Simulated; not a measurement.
# RbScS2: optical spectrum from first principles

What colour and refractive index does RbScS2 have at this level of theory?

Program: an electronic-structure code. Level of theory: DFT, PBE, plane-wave PAW, default files, scalar-relativistic, independent-particle optical response without local fields. Results are calculated unless marked as measured.

## Step 1: Set-up

The structure is trigonal, space group R-3m (No. 166). Conventional cell: a = 3.830 Å, b = 3.830 Å, c = 22.656 Å, α = 90.00°, β = 90.00°, γ = 120.00°. Nearest to Rb lie 6 S at 3.25 Å. Nearest to Sc lie 6 S at 2.61 Å. Nearest to S lie 3 Sc at 2.61 Å and 3 Rb at 3.25 Å. Farther neighbours and most contacts between anions are not listed.

## Step 2: Ground state and bands

The self-consistent density comes first; it also tells whether there is a gap, which decides the occupations and the need for a Drude term.

This step: DFT, PBE, plane-wave PAW, default files, scalar-relativistic, ground state.

input.yaml

```yaml
crystal:
  lattice:
    - [1.91495, 1.105596898, 7.552]
    - [-1.91495, 1.105596898, 7.552]
    - [0.0, -2.211193796, 7.552]
  atoms:
    - { symbol: Rb, position: [0.0, 0.0, 0.0] }
    - { symbol: Sc, position: [0.5, 0.5, 0.5] }
    - { symbol: S, position: [0.77189, 0.77189, 0.77189] }
    - { symbol: S, position: [0.22811, 0.22811, 0.22811] }
kpoints:
  mp_grid: { grid: [7, 7, 7] }
  band_path:
    path:
      - [[0.0, 0.0, 0.0], [0.5, 0.0, 0.0], [0.5, 0.1809549, -0.1809549]]
      - [[0.8190451, 0.5, 0.1809549], [0.5, 0.5, 0.5], [0.0, 0.0, 0.0], [0.34047745, 0.0, -0.34047745]]
      - [[0.65952255, 0.34047745, 0.0], [0.5, 0.5, 0.0], [0.65952255, 0.65952255, 0.1809549], [0.5, 0.5, 0.5]]
      - [[0.5, 0.0, 0.0], [0.8190451, 0.34047745, 0.34047745]]
    npoints: 6
scf:
  occupations: { method: fermi_dirac, width: 0.05 }
  n_extra_bands: 8
hamiltonian:
  xc: pbe
  pseudopotentials: { kind: paw }
output:
  forces: true
  stress: true
  populations: true
  write_bands: true
  write_density: true
  write_potential: true
  elf: true
  volumetric_format: npy
```

On the command line:

```console
$ dft run input.yaml --threads 4 --pin off --max-ram 8192MiB --backend cpu --events-out ev --progress --plain --runs-dir out
```

Numbers of over 12 decimals in the logs are rounded to 6 here.

Output:

```text
basis.fft_grid_basis auto: the FFT boxes are laid along the combinations [[1, -1, 0], [0, 1, 0], [0, -1, 1]] of the cell's own vectors, 3.830, 7.869 and 3.830 Å long. The dense box has 27×54×27 points. Along the cell's own vectors, as sized, it would have 54×54×54, 4.00 times as many. Of the 12 symmetry operations that the crystal satisfies within crystal.symmetry.tolerance (time reversal apart; of a slab, those that [...]
scf.n_extra_bands = 8 over 16 filled bands (N_el = 32.0): the run solves 24 bands
Engine: dft, x86_64-unknown-linux-gnu
Pseudopotentials: kind: paw
Pseudopotential: Rb, paw, valence charge 9, recommended cutoff 420 eV (normal), Rb.paw
Pseudopotential: Sc, paw, valence charge 11, recommended cutoff 420 eV (normal), Sc.paw
Pseudopotential: S, paw, valence charge 6, recommended cutoff 420 eV (normal), S.paw
Functional definition: PBE
  parameter kappa = 0.804
  parameter beta = 0.066725
  exchange = pbe_x(kappa = kappa, mu = beta*pi^2/3)
  correlation = pbe_c(beta = beta)
Crystal: 4 atoms, lattice volume = 95.933 Å³
Basis set: ecut = 420 eV, 1885 PW (Γ), FFT grids on a1−a2, a2, −a2+a3, exchange–correlation on 54×108×54 points (8 copies of the dense FFT grid, shifted against one another)
Bands: 24, of which v1, the nominal top of the filled ones, is band 16 counted from 1 (15 counted from 0)
Symmetry: 12 space group operations
Space group: R-3m (ITA 166), of the structure as read, at distance tolerance 4.6e-5 Å
k-points: 44 of 343
Non-local potential: Rb, projectors of the file, l = 0: 3, l = 1: 2, l = 2: 2
Non-local potential: Sc, projectors of the file, l = 0: 3, l = 1: 2, l = 2: 3, l = 3: 1
Non-local potential: S, projectors of the file, l = 0: 2, l = 1: 2, l = 2: 2
PAW form: soft (Blöchl's): semilocal exchange-correlation on the pseudo side does not see the compensation charge
PAW one-centre angular grid: Rb, 110 points (default); XC on 64 Gauss nodes
PAW one-centre angular grid: Sc, 590 points (default); XC on 64 Gauss nodes
PAW one-centre angular grid: S, 110 points (default); XC on 64 Gauss nodes
Initial density: superposition of atomic densities (neutral atoms: chi_scale 0, normalization atom), corrected by the library's trained network
Initial wavefunctions: pseudopotential atomic-orbital guess
Functional: x = pbe(κ = 0.804, μ = 0.219515), c = pbe(β = 0.066725)
SCF iter   1: F=—  HF=-7214.183840 eV  |F-HF|=—  |Δ(HF+E_count)|=         —  Δρ=7.72e-4  dr2=1.05e-3  ethr=1.77e-3  ⟨swp⟩=6.4  Hψ=5642  notcnv=0  defer=6
preconditioner: auto → Resta (q_TF=auto, 2.272 Å⁻¹)  ε∞=4.0  [insulator: Δε(μ)=1.758 eV  Ē_g=10.271 eV  σ=0.050 eV  W_gap=1.00  n_scr=22 (ndim 8)  ℏωp=17.8 eV  f_vac=0.015  D(μ)=0.00/eV (n_scr^D=0)  ε∞_Penn≈4.0]
SCF iter   2: F=—  HF=-7214.183589 eV  |F-HF|=—  |Δ(HF+E_count)|=   2.51e-4  Δρ=3.23e-4  dr2=1.28e-4  ethr=3.29e-6  ⟨swp⟩=2.1  Hψ=1929  notcnv=0  defer=7
SCF iter   3: F=—  HF=-7214.183624 eV  |F-HF|=—  |Δ(HF+E_count)|=   3.56e-5  Δρ=1.79e-4  dr2=2.55e-5  ethr=3.99e-7  ⟨swp⟩=2.4  Hψ=1570  notcnv=0  defer=7
SCF iter   4: F=—  HF=-7214.183721 eV  |F-HF|=—  |Δ(HF+E_count)|=   9.62e-5  Δρ=2.64e-5  dr2=1.21e-6  ethr=7.96e-8  ⟨swp⟩=2.0  Hψ=1469  notcnv=0  defer=7
SCF iter   5: F=—  HF=-7214.183721 eV  |F-HF|=—  |Δ(HF+E_count)|=   2.52e-7  Δρ=1.02e-5  dr2=1.40e-7  ethr=3.78e-9  ⟨swp⟩=2.0  Hψ=1249  notcnv=0  defer=7
SCF iter   6: F=-7214.183721 eV  HF=-7214.183721 eV  |F-HF|=1.32e-8  |Δ(HF+E_count)|=   1.21e-7  Δρ=2.43e-6  dr2=8.44e-9  ethr=3.13e-10  ⟨swp⟩=12.8  Hψ=6762  notcnv=0
SCF 1 converged in 6 iterations: F = -7214.183721 eV  dr2 = 8.44e-9
  greatest PAW one-centre occupation: 0.998 electrons in one spin orbital (limit 2), on the Sc atom at site 1 (counted from 0), in its partial waves of l = 0
NSCF: frozen V_eff on 58 k-points
SCF converged after 6 iterations
Free energy (F): -7214.183721 eV
Harris-Foulkes:  -7214.183721 eV  (|F-HF|=1.32e-8)
Internal energy: -7214.183721 eV  (E = F + TS)
E sigma→0 (E₀):  -7214.183721 eV
Fermi energy:    7.338664 eV
--- Per-component energies (eV) ---
  E_band       = -238.257558
  E_kinetic    = 670.997602
  E_local      = -1777.158160  (includes V_loc(G=0)·N_el)
  E_nonlocal   = 309.597358
  E_hartree    = 582.613577
  E_xc         = -432.845342
  E_vxc        = -445.826872  (∫ρ·V_xc dr)
  E_paw        = -4772.976306  (= ΣΔE_a)
  E_vpaw       = -161.095623  (= ΣTr[D̂ρ^β])
  E_aug_tail   = 0.000012  (compensation charges beyond the density's cutoff)
  E_ewald      = -1794.412462
  E_smearing   = -0.000000  (= −TS)
  E_closure    = -0.000000  (closes the sum)
  Σ components = -7214.183721   (vs F -7214.183721, Δ=0.00e0)
--- Forces (eV/Å), atoms counted from 1 ---
  atom   1  Rb     0.00000000     0.00000000     0.00000000
  atom   2  Sc     0.00000000     0.00000000    -0.00000000
  atom   3  S      0.00000000     0.00000000    -0.02257948
  atom   4  S      0.00000000    -0.00000000     0.02257948
  max |Σ_I F_I| component: 6.94e-18 eV/Å
--- Stress (GPa, compression-positive) ---
        1.485086       0.000000       0.000000
        0.000000       1.485086       0.000000
        0.000000       0.000000       1.238482
  P = ⅓ Tr σ = 1.4029 GPa (14.029 kbar)
--- Band table (eV; the first three rows and the last of 44) ---
  k-point 0: bands = [... 12 lower, 4.7174, 6.1170, 6.4619, 6.4619, 8.9445, 8.9445, 9.0390, 10.0626, ... 4 higher]
  k-point 1: bands = [... 12 lower, 4.7667, 5.5566, 6.1254, 6.1597, 8.9041, 9.2695, 9.3601, 10.3851, ... 4 higher]
  k-point 2: bands = [... 12 lower, 4.4847, 4.8721, 5.6675, 5.8343, 8.6893, 9.6912, 9.8487, 10.3868, ... 4 higher]
  k-point 43: bands = [... 12 lower, 4.7857, 5.6547, 5.7685, 6.1216, 8.8539, 9.2673, 9.6612, 10.2766, ... 4 higher]
--- Löwdin populations: 4 sites ---
  site symbol       q [e]
     0     Rb      8.2501
     1     Sc     10.1226
     2      S      6.7340
     3      S      6.7340
  spilling = 0.004978 (of n_electrons = 32.000000)
```

The job ended after 1.9 s (4 threads of Intel Xeon Platinum 8488C (Sapphire Rapids), shared host; peak memory 0.52 GiB).

In the SCF lines HF is the Harris–Foulkes energy and dr2 the Hartree energy of the density residual, in eV; the loop may stop once dr2 is under the threshold and the program's other checks hold. Hψ counts applications of the Hamiltonian.

Numbers from this step:

| Item | Value |
| --- | --- |
| free energy | -7214.1837 eV |
| Fermi energy | 7.339 eV |
| gap by band count | 1.775 eV |
| electrons | 32 |
| symmetry operations | 12 |
| pressure | 1.403 GPa |
| volume | 95.93 Å³ |
| gap on the path | 1.734 eV |
| least direct gap on the path | 2.483 eV |

There is a gap, 1.73 eV on the path, so no carriers' term is needed. The cell is left with a pressure of 1.4 GPa and forces up to 0.02 eV/Å, as it stands unrelaxed at this level.

The electronic bands at the labelled points (eV, zero at the Fermi level; v1 is the highest filled band, c1 the lowest empty one):

| point | v4 | v3 | v2 | v1 | c1 | c2 | c3 | c4 |
| --- | --- | --- | --- | --- | --- | --- | --- | --- |
| Γ | -2.62 | -1.22 | -0.88 | -0.88 | 1.61 | 1.61 | 1.70 | 2.72 |
| halfway | -2.70 | -2.49 | -1.56 | -1.39 | 1.41 | 2.27 | 2.42 | 3.01 |
| L | -2.37 | -2.37 | -2.33 | -2.02 | 1.18 | 2.55 | 2.60 | 3.18 |
| halfway | -2.80 | -2.61 | -2.23 | -2.22 | 1.66 | 2.48 | 2.48 | 3.39 |
| B1 | -3.46 | -2.54 | -2.31 | -2.28 | 1.84 | 2.41 | 2.46 | 3.57 |
| jump to B | -3.46 | -2.54 | -2.31 | -2.28 | 1.84 | 2.41 | 2.46 | 3.57 |
| halfway | -2.54 | -2.51 | -1.85 | -1.44 | 1.73 | 1.80 | 2.58 | 3.12 |
| Z | -2.59 | -2.12 | -0.97 | -0.97 | 1.62 | 1.62 | 2.09 | 2.93 |
| halfway | -2.60 | -1.65 | -0.92 | -0.92 | 1.61 | 1.61 | 1.93 | 2.84 |
| Γ | -2.62 | -1.22 | -0.88 | -0.88 | 1.61 | 1.61 | 1.70 | 2.72 |
| halfway | -2.91 | -2.57 | -1.99 | -1.51 | 1.80 | 2.04 | 2.60 | 3.08 |
| X | -3.46 | -2.55 | -2.34 | -2.26 | 1.85 | 2.42 | 2.46 | 3.52 |
| jump to Q | -3.46 | -2.55 | -2.34 | -2.26 | 1.85 | 2.42 | 2.46 | 3.52 |
| halfway | -2.87 | -2.49 | -2.30 | -2.07 | 1.35 | 2.49 | 2.52 | 3.60 |
| F | -2.70 | -2.46 | -1.91 | -1.89 | 0.86 | 2.54 | 2.60 | 3.65 |
| halfway | -2.68 | -2.46 | -1.91 | -1.90 | 0.87 | 2.54 | 2.60 | 3.62 |
| P1 | -2.63 | -2.45 | -1.94 | -1.92 | 0.92 | 2.53 | 2.60 | 3.55 |
| halfway | -2.51 | -2.36 | -1.51 | -1.41 | 1.28 | 2.25 | 2.44 | 2.95 |
| Z | -2.59 | -2.12 | -0.97 | -0.97 | 1.62 | 1.62 | 2.09 | 2.93 |
| jump to L | -2.37 | -2.37 | -2.33 | -2.02 | 1.18 | 2.55 | 2.60 | 3.18 |
| halfway | -2.49 | -2.40 | -2.15 | -1.98 | 1.09 | 2.54 | 2.60 | 3.31 |
| P | -2.63 | -2.45 | -1.94 | -1.92 | 0.92 | 2.53 | 2.60 | 3.55 |

ELF in the ac plane of the conventional cell at fractional y = 0.000, with atoms of Rb and Sc and S within 0.2 Å of it. It is the smooth field of the valence electrons, not physical close to the nuclei.

Values, 24 rows by 14 columns, each cell a mean:
```
0.63 0.72 0.78 0.66 0.39 0.15 0.06 0.05 0.07 0.22 0.52 0.73 0.78 0.68
0.23 0.20 0.15 0.15 0.26 0.42 0.55 0.58 0.50 0.35 0.19 0.13 0.16 0.21
0.03 0.05 0.14 0.35 0.58 0.72 0.78 0.79 0.76 0.68 0.49 0.24 0.09 0.04
0.21 0.19 0.17 0.16 0.18 0.22 0.24 0.25 0.24 0.21 0.17 0.15 0.18 0.21
0.69 0.73 0.74 0.63 0.40 0.19 0.07 0.05 0.11 0.27 0.51 0.68 0.74 0.71
0.29 0.51 0.78 0.84 0.74 0.48 0.17 0.10 0.28 0.61 0.81 0.84 0.70 0.40
0.81 0.78 0.69 0.52 0.32 0.16 0.08 0.07 0.09 0.21 0.41 0.60 0.74 0.80
0.18 0.13 0.09 0.11 0.26 0.43 0.56 0.60 0.52 0.36 0.16 0.07 0.10 0.16
0.01 0.01 0.02 0.08 0.19 0.31 0.39 0.41 0.37 0.27 0.13 0.05 0.02 0.01
0.03 0.05 0.10 0.19 0.29 0.35 0.38 0.39 0.37 0.33 0.25 0.15 0.08 0.04
0.09 0.09 0.15 0.34 0.58 0.71 0.75 0.76 0.74 0.67 0.48 0.26 0.13 0.10
0.42 0.55 0.54 0.26 0.16 0.28 0.37 0.39 0.34 0.23 0.17 0.40 0.57 0.49
0.46 0.51 0.44 0.24 0.24 0.38 0.47 0.49 0.45 0.32 0.19 0.31 0.49 0.49
0.06 0.08 0.17 0.38 0.59 0.70 0.74 0.75 0.74 0.68 0.51 0.27 0.11 0.06
0.03 0.04 0.07 0.14 0.20 0.25 0.27 0.28 0.27 0.23 0.18 0.11 0.06 0.03
0.01 0.01 0.02 0.09 0.25 0.41 0.50 0.53 0.47 0.35 0.18 0.06 0.02 0.01
0.30 0.24 0.14 0.10 0.18 0.34 0.46 0.49 0.42 0.28 0.14 0.11 0.18 0.27
0.81 0.81 0.78 0.64 0.43 0.21 0.08 0.06 0.13 0.30 0.53 0.71 0.79 0.81
0.26 0.51 0.78 0.84 0.74 0.47 0.17 0.09 0.28 0.60 0.81 0.84 0.69 0.38
0.69 0.69 0.64 0.51 0.30 0.14 0.06 0.05 0.08 0.18 0.39 0.58 0.67 0.70
0.13 0.12 0.13 0.17 0.26 0.32 0.36 0.36 0.34 0.30 0.22 0.15 0.12 0.13
0.02 0.04 0.13 0.33 0.58 0.73 0.80 0.81 0.77 0.68 0.48 0.24 0.09 0.03
0.37 0.33 0.24 0.16 0.18 0.31 0.43 0.47 0.39 0.26 0.17 0.20 0.28 0.35
0.49 0.66 0.81 0.75 0.49 0.18 0.04 0.03 0.08 0.30 0.63 0.80 0.76 0.57
```

Valence density in the ac plane of the conventional cell at fractional y = 0.000, with atoms of Rb and Sc and S within 0.2 Å of it. It is the smooth field of the valence electrons, not physical close to the nuclei.

Ten steps, logarithmic in the rise over the least value, from '_' (0.0 e/Å³) to '@' (4.9 e/Å³), each cell a mean:
```
####**++--..____..::==**####
::::::..::::::::::::....::::
____..::--========--::....__
......::::----------::::....
++++++==--::::::::----==++++
++****++==::....::--==******
++++==--::..........::--==++
........::--------::........
______..::::------::..______
______..::::::::::::....____
::::::::----======----::::::
@@@@##++--::----::::--**%%@@
@@%%##==--------------++##@@
....::::----======--::::....
______....::::::::::....____
______..::--------::..______
........::::------::........
++++++==::........::--==++++
++****++==::....::--==******
++++==----::::::::::--==++++
......::::--====----::......
____..::----======--::....__
----::::..::::::::::..::----
######++--..____..::==**####
```

(Part 1 of 2 ends here.)

[Logs are printed without paths, hosts, clocks, repeated set-up lines and the standing remarks that a program may print on its own settings, such as how far it seeks lower states.]

[Hosts, paths, dates, database ids (printed as entryN), source tags and the programs' standing remarks are cut or masked in the printed files.]
